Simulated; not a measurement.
# Direct or indirect: AlAs (F-43m)

Space group F-43m (No. 216). a = 5.661 Å, b = 5.661 Å, c = 5.661 Å, α = 90.00°, β = 90.00°, γ = 90.00°
```tsv
atom	site	symmetry	x	y	z
As	4c	-43m	0.2500	0.2500	0.2500
Al	4a	-43m	0.0000	0.0000	0.0000
```

Method: PBE, independent particles, without spin-orbit coupling, line width 0.1 eV (Gaussian). The band structure gives a fundamental gap of 1.44 eV. The spectrum of vertical transitions near the edge:

```csv
E (eV),"Im ε, E ∥ xyz"
0.96,0.00
1.08,0.00
1.20,0.00
1.32,0.00
1.44,0.00
1.56,0.00
1.68,0.00
1.80,0.00
1.92,0.01
2.04,0.13
2.16,0.42
2.28,0.66
2.40,0.83
2.52,0.98
2.64,1.19
2.76,1.42
2.88,2.22
3.00,6.23
3.12,11.24
3.24,11.84
3.36,11.24
```

Is the gap direct or indirect, and about where do vertical transitions set in?

Indirect, by the band path, whose least direct gap is 2.05 eV. The curves fit this: they stay near zero above 1.44 eV and rise only from about 2.1 eV, though a forbidden direct transition would look alike. Lines are broadened by 0.1 eV, which spreads the edge, and phonons, which would give weak absorption from the fundamental gap up, are left out.

What the underlying runs cost (PBE, AlAs, 2 atoms, k-mesh 7×7×7, cutoff 420 eV), all on 4 threads of Intel Xeon 6975P-C (Granite Rapids), shared host:

| run | dense mesh | wall time |
| --- | --- | --- |
| SCF and bands | – | 1.7 s |
| SCF and optical response | 8×8×8 | 2.5 s |

[Logs are printed without paths, hosts, clocks, repeated set-up lines and the standing remarks that a program may print on its own settings, such as how far it seeks lower states.]
